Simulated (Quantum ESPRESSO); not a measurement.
# BaFeO3: magnetism against uniaxial strain

How does uniaxial strain change the magnetic state of BaFeO3?

Program: Quantum ESPRESSO 7.5. Level of theory: PBE; plane waves with GBRV 1.5 PBE potentials, no spin-orbit coupling. Results are calculated unless marked as measured.

Most raw output is cut from this account.

The database entry behind the starting cell differs from later determinations by our own check (an axis about 1.3 % long against later determinations), so it need not match the best structure at ambient conditions.

**1. The starting structure**

The structure is cubic, space group Pm-3m (No. 221). The conventional cell has a = 4.020 Å, b = 4.020 Å, c = 4.020 Å, α = 90.00°, β = 90.00°, γ = 90.00°. Ba has 12 O at 2.84 Å nearest. Fe has 6 O at 2.01 Å nearest. Nearest to O lie 2 Fe at 2.01 Å and 4 Ba at 2.84 Å. Farther neighbours and most contacts between anions are not listed.

The cell comes from the Crystallography Open Database.

**2. Factor along z 0.94, ferro +**

Lengths along Cartesian z scale by the factor. Atoms keep their fractional places. Seeded atoms are those given a starting moment.

pw.in reads:

```
&CONTROL
  calculation = 'scf'
  prefix = 'pwscf'
  outdir = './tmp'
  pseudo_dir = './pseudo'
  disk_io = 'nowf'
  tprnfor = .true.
  tstress = .true.
/
&SYSTEM
  ibrav = 0
  nat = 5
  ntyp = 3
  ecutwfc = 40
  ecutrho = 280
  nbnd = 33
  occupations = 'smearing'
  smearing = 'fd'
  degauss = 0.00367493
  nspin = 2
  starting_magnetization(1) = 0
  starting_magnetization(2) = 0.25
  starting_magnetization(3) = 0
/
&ELECTRONS
  conv_thr = 1d-08
  electron_maxstep = 150
  mixing_beta = 0.3
/
ATOMIC_SPECIES
Ba    137.3270 ba_pbe_v1.uspp.F.UPF
Fe     55.8450 fe_pbe_v1.5.uspp.F.UPF
O      15.9990 o_pbe_v1.2.uspp.F.UPF
CELL_PARAMETERS bohr
   7.5966990210    0.0000000000    0.0000000000
   0.0000000000    7.5966990210    0.0000000000
   0.0000000000    0.0000000000    7.1408970797
ATOMIC_POSITIONS crystal
Ba      0.0000000000    0.0000000000    0.0000000000
Fe      0.5000000000    0.5000000000    0.5000000000
O       0.5000000000    0.5000000000    0.0000000000
O       0.0000000000    0.5000000000    0.5000000000
O       0.5000000000    0.0000000000    0.5000000000
K_POINTS automatic
6 6 6 0 0 0
```

Command:

```sh
$ OMP_NUM_THREADS=1 mpirun -n 2 pw.x -nk 2 -in pw.in > pw.out
```

Wall time 90 s (2 MPI ranks of Arm Neoverse N1, shared host); peak memory 0.44 GiB; 3 min of CPU time.

Spin moment in the atom's sphere by atom:

```tsv
atom	spin moment in the atom's sphere (μB)
Ba1	0.01
Fe2	2.88
O3	0.20
O4	0.17
O5	0.17
```

This step gave:

```
smearing term TS       : 0.007034 eV
pressure               : 4.330 GPa
magnetization          : 3.821 μB
absolute magnetization : 3.882 μB
final state            : ferromagnetic
```

**3. Factor along z 0.94, no spin polarisation**

pw.in, as its differences from that of step 2:

```diff
@@ -15,3 +15,3 @@
   ecutrho = 280
-  nbnd = 33
+  nbnd = 31
   occupations = 'smearing'
@@ -19,6 +19,2 @@
   degauss = 0.00367493
-  nspin = 2
-  starting_magnetization(1) = 0
-  starting_magnetization(2) = 0.25
-  starting_magnetization(3) = 0
 /
```

It took 43 s on 2 MPI ranks; peak memory 0.39 GiB; 86 s of CPU time.

Numbers from this step:

```
smearing term TS : 0.07690 eV
pressure         : -2.796 GPa
final state      : non-magnetic (no spin polarisation)
```

**4. Factor along z 1.06, ferro +**

pw.in, as its differences from that of step 3:

```diff
@@ -15,3 +15,3 @@
   ecutrho = 280
-  nbnd = 31
+  nbnd = 33
   occupations = 'smearing'
@@ -19,2 +19,6 @@
   degauss = 0.00367493
+  nspin = 2
+  starting_magnetization(1) = 0
+  starting_magnetization(2) = 0.25
+  starting_magnetization(3) = 0
 /
@@ -32,3 +36,3 @@
    0.0000000000    7.5966990210    0.0000000000
-   0.0000000000    0.0000000000    7.1408970797
+   0.0000000000    0.0000000000    8.0525009623
 ATOMIC_POSITIONS crystal
```

Elapsed: 1.9 min, on 2 MPI ranks; peak memory 0.47 GiB.

Numbers from this step:

- smearing term TS: 0.01153 eV
- pressure: -10.05 GPa
- magnetization: 4.009 μB
- absolute magnetization: 4.088 μB
- final state: ferromagnetic
- largest moment: 3.132 μB

**5. Trends**

The runs not shown differ from these in the moved quantity alone.

States, by row:

```tsv
c axis	ferro +	no spin polarisation
0.94	ferromagnetic	non-magnetic
0.97	ferromagnetic	non-magnetic
1	ferromagnetic	non-magnetic
1.03	ferromagnetic	non-magnetic
1.06	ferromagnetic	non-magnetic
```

Largest site moment, ferro + against c axis:

```tsv
c axis (factor)	largest site moment, ferro + (μB)
0.9400	2.88
0.9700	2.96
1.0000	3.04
1.0300	3.10
1.0600	3.13
```

Table of energy less that of the parallel start, no spin polarisation by c axis:

```tsv
c axis (factor)	energy less that of the parallel start, no spin polarisation (meV a seeded atom)
0.9400	1047
0.9700	1163
1.0000	1249
1.0300	1310
1.0600	1349
```

The energy over the lowest by c axis; values in meV an atom:

```tsv
c axis (factor)	ferro +	no spin polarisation
0.9400	12.7	222
0.9700	0	233
1.0000	4.72	254
1.0300	21.6	284
1.0600	47.8	318
```

**6. Outcome**

| Property | Result |
| --- | --- |
| moment, parallel start | 2.88 to 3.13 μB |
| states met from these starts | ferromagnetic |

**Reading.** The moment of the parallel start goes from 2.88 μB at 0.94 to 3.13 μB at 1.06. The net moment of the cell goes from 3.82 to 4.01 μB. The radius of the spheres follows the nearest distance, so part of the change of the site moments is the spheres'. Only a parallel start was run beside the spinless one, so opposed or spiral orders, which may lie lower, are not probed. No Hubbard term acts here. In such compounds local and semilocal functionals without one often delocalise the d electrons, and can shrink or lose moments and miss the size, sign and order of the couplings.

[Logs and program files are shortened in this print: banners, set-up blocks, solver, clock and traceback lines can be left out without a mark of their own.]

[Logs are printed without paths, hosts, clocks, repeated set-up lines and the standing remarks that a program may print on its own settings, such as how far it seeks lower states.]

[Hosts, paths, dates, database ids (printed as entryN), source tags and the programs' standing remarks are cut or masked in the printed files.]

[Where a cell is said to come from a database of computed structures, the database is the Materials Project.]
